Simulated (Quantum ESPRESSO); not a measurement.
# Fixed-spin-moment curve of NiPt3

Wanted: E(M) for NiPt3 from a parallel start.

Calculated with Quantum ESPRESSO 7.5; PBE; plane waves with GBRV 1.5 PBE potentials, no spin-orbit coupling.

This is a report of a sequence of runs, with most program output left out.

## 1. The starting structure

Symmetry: Pm-3m, No. 221, cubic system. Conventional cell: a = 3.855 Å, b = 3.855 Å, c = 3.855 Å, α = 90.00°, β = 90.00°, γ = 90.00°. Ni has 12 Pt at 2.73 Å nearest. Nearest to Pt lie 4 Ni at 2.73 Å and 8 Pt at 2.73 Å. Farther neighbours are not listed.

The cell comes from Materials Project 2023-11-01, a database of computed structures, and need not be the stable phase.

## 2. No moment imposed

The input, pw.in:

```
&CONTROL
  calculation = 'scf'
  prefix = 'pwscf'
  outdir = './tmp'
  pseudo_dir = './pseudo'
  disk_io = 'nowf'
/
&SYSTEM
  ibrav = 0
  celldm(1) = 8
  nat = 4
  ntyp = 2
  ecutwfc = 40
  ecutrho = 280
  nbnd = 43
  occupations = 'smearing'
  smearing = 'fd'
  degauss = 0.00999582
  nspin = 2
  starting_magnetization(1) = 0.0556
  starting_magnetization(2) = 0
/
&ELECTRONS
  conv_thr = 8d-09
  electron_maxstep = 150
  mixing_beta = 0.3
/
ATOMIC_SPECIES
Ni     58.6934 ni_pbe_v1.4.uspp.F.UPF
Pt    195.0840 pt_pbe_v1.4.uspp.F.UPF
CELL_PARAMETERS alat
   0.9106204218011    0.0000000000000    0.0000000000000
   0.0000000000000    0.9106204218011    0.0000000000000
   0.0000000000000    0.0000000000000    0.9106204218011
ATOMIC_POSITIONS crystal
Ni      0.0000000000    0.0000000000    0.0000000000
Pt      0.0000000000    0.5000000000    0.5000000000
Pt      0.5000000000    0.0000000000    0.5000000000
Pt      0.5000000000    0.5000000000    0.0000000000
K_POINTS automatic
8 8 8 0 0 0
```

On the command line:

```console
$ OMP_NUM_THREADS=1 mpirun -n 2 pw.x -nk 2 -in pw.in > pw.out
```

Elapsed: 52 s, on 2 MPI ranks of Arm Neoverse V2, shared host; peak memory 0.29 GiB; 1.7 min of CPU time.

Spin moment in the atom's sphere by atom:

```csv
atom,spin moment in the atom's sphere (μB)
Ni1,0.660
Pt2,0.132
Pt3,0.132
Pt4,0.132
```

This step gave:

| Property | Result |
| --- | --- |
| smearing term TS | 0.3551 eV |
| magnetization | 1.015 μB |
| absolute magnetization | 1.111 μB |
| final state | ferromagnetic |

## 3. Moment fixed at 0 μB

The two spin channels are filled to separate Fermi energies, so that the total moment meets the target. Half of the up one less the down one is the slope dE/dM.

Edit pw.in of step 2 so:

```diff
@@ -14,3 +14,3 @@
   ecutrho = 280
-  nbnd = 43
+  nbnd = 44
   occupations = 'smearing'
@@ -19,4 +19,5 @@
   nspin = 2
-  starting_magnetization(1) = 0.0556
+  starting_magnetization(1) = 0.0028
   starting_magnetization(2) = 0
+  tot_magnetization = 0
 /
```

Wall time 50 s (2 MPI ranks); peak memory 0.3 GiB; 100 s of CPU time.

Numbers from this step:

```yaml
magnetization: 0 μB
absolute_magnetization: 0 μB
half_the_difference_of_the_two_fermi_energies: 0 meV
largest_moment: 0 μB
```

## 4. Moment fixed at 0.269 μB

Edit pw.in of step 3 so:

```diff
@@ -19,5 +19,5 @@
   nspin = 2
-  starting_magnetization(1) = 0.0028
+  starting_magnetization(1) = 0.0149
   starting_magnetization(2) = 0
-  tot_magnetization = 0
+  tot_magnetization = 0.269
 /
```

Elapsed: 51 s, on 2 MPI ranks; peak memory 0.3 GiB; 1.7 min of CPU time.

Spin moment in the atom's sphere by atom:

```csv
atom,spin moment in the atom's sphere (μB)
Ni1,0.222
Pt2,0.021
Pt3,0.021
Pt4,0.021
```

Read from the output:

```
magnetization                                 : 0.269 μB
absolute magnetization                        : 0.308 μB
half the difference of the two Fermi energies : -17 meV
```

## 5. Moment fixed at 0.538 μB

Edit pw.in of step 4 so:

```diff
@@ -19,5 +19,5 @@
   nspin = 2
-  starting_magnetization(1) = 0.0149
+  starting_magnetization(1) = 0.0299
   starting_magnetization(2) = 0
-  tot_magnetization = 0.269
+  tot_magnetization = 0.538
 /
```

Elapsed: 44 s, on 2 MPI ranks; peak memory 0.3 GiB.

Numbers from this step:

```
magnetization                                 : 0.538 μB
absolute magnetization                        : 0.606 μB
half the difference of the two Fermi energies : -24 meV
largest moment                                : 0.4156 μB
```

## 6. A faulty input

As a test, an input with a fault in it is run.

The input, pw.in:

```
&CONTROL
  calculation = 'scf'
  prefix = 'pwscf'
  outdir = './tmp'
  pseudo_dir = './pseudo'
  disk_io = 'nowf'
/
&SYSTEM
  ibrav = 0
  nat = 4
  ntyp = 2
  ecutwfc = 40
  ecutrho = 280
  nbnd = 43
  occupations = 'smearing'
  smearing = 'fd'
  degauss = 0.00999582
  nspin = 2
  starting_magnetization(1) = 0.0556
  starting_magnetization(2) = 0
&ELECTRONS
  conv_thr = 8d-09
  electron_maxstep = 75
  mixing_beta = 0.3
/
ATOMIC_SPECIES
Ni     58.6934 ni_pbe_v1.4.uspp.F.UPF
Pt    195.0840 pt_pbe_v1.4.uspp.F.UPF
CELL_PARAMETERS angstrom
   3.8550366000    0.0000000000    0.0000000000
   0.0000000000    3.8550366000    0.0000000000
   0.0000000000    0.0000000000    3.8550366000
ATOMIC_POSITIONS crystal
Ni      0.0000000000    0.0000000000    0.0000000000
Pt      0.0000000000    0.5000000000    0.5000000000
Pt      0.5000000000    0.0000000000    0.5000000000
Pt      0.5000000000    0.5000000000    0.0000000000
K_POINTS automatic
8 8 8 0 0 0
```

It took 0.49 s on 2 MPI ranks; peak memory 0.05 GiB.

The program refused the input before any cycle.

The program's message: “read_namelists (1): bad line in namelist &system: "&ELECTRONS" (error could be in the previous line)”

The fault put into the input: a namelist without its slash.

## 7. E(M)

The runs not shown differ in the target, the start and the number of states alone. The point at 1.02 μB is the free run, entered with slope zero.

Table of energy over the lowest by total spin moment:

```csv
total spin moment (μB a cell),energy over the lowest (meV a cell)
0.000,15.8
0.269,13.4
0.538,7.56
0.808,1.80
1.015,0
1.077,0.186
1.346,6.03
1.615,21.4
```

dE/dM against total spin moment:

```csv
total spin moment (μB a cell),dE/dM (meV/μB)
0.000,-0.00460
0.269,-17.0
0.538,-24.0
0.808,-16.1
1.015,0
1.077,6.15
1.346,38.6
1.615,76.5
```

Table of largest site moment by total spin moment:

```csv
total spin moment (μB a cell),largest site moment (μB)
0.000,2.5e-5
0.269,0.222
0.538,0.416
0.808,0.569
1.015,0.660
1.077,0.684
1.346,0.772
1.615,0.846
```

## 8. Results

| Quantity | Value |
| --- | --- |
| moment of the free run | 1.02 μB a cell |
| energy at zero total moment | 15.8 meV a cell over the lowest |

What this shows: At zero total moment the site moments vanish, so the 16 meV a cell is the energy of forming them. The points show one minimum alone. The cell holds one seeded atom, so opposed orders, which may lie lower, cannot form in it. Energies are free energies at an electronic temperature of 1580 K, which lowers moments and differences where the moments are itinerant.

[Logs and program files are shortened in this print: banners, set-up blocks, solver, clock and traceback lines can be left out without a mark of their own.]

[Logs are printed without paths, hosts, clocks, repeated set-up lines and the standing remarks that a program may print on its own settings, such as how far it seeks lower states.]

[Hosts, paths, dates, database ids (printed as entryN), source tags and the programs' standing remarks are cut or masked in the printed files.]

[Where a cell is said to come from a database of computed structures, the database is the Materials Project.]
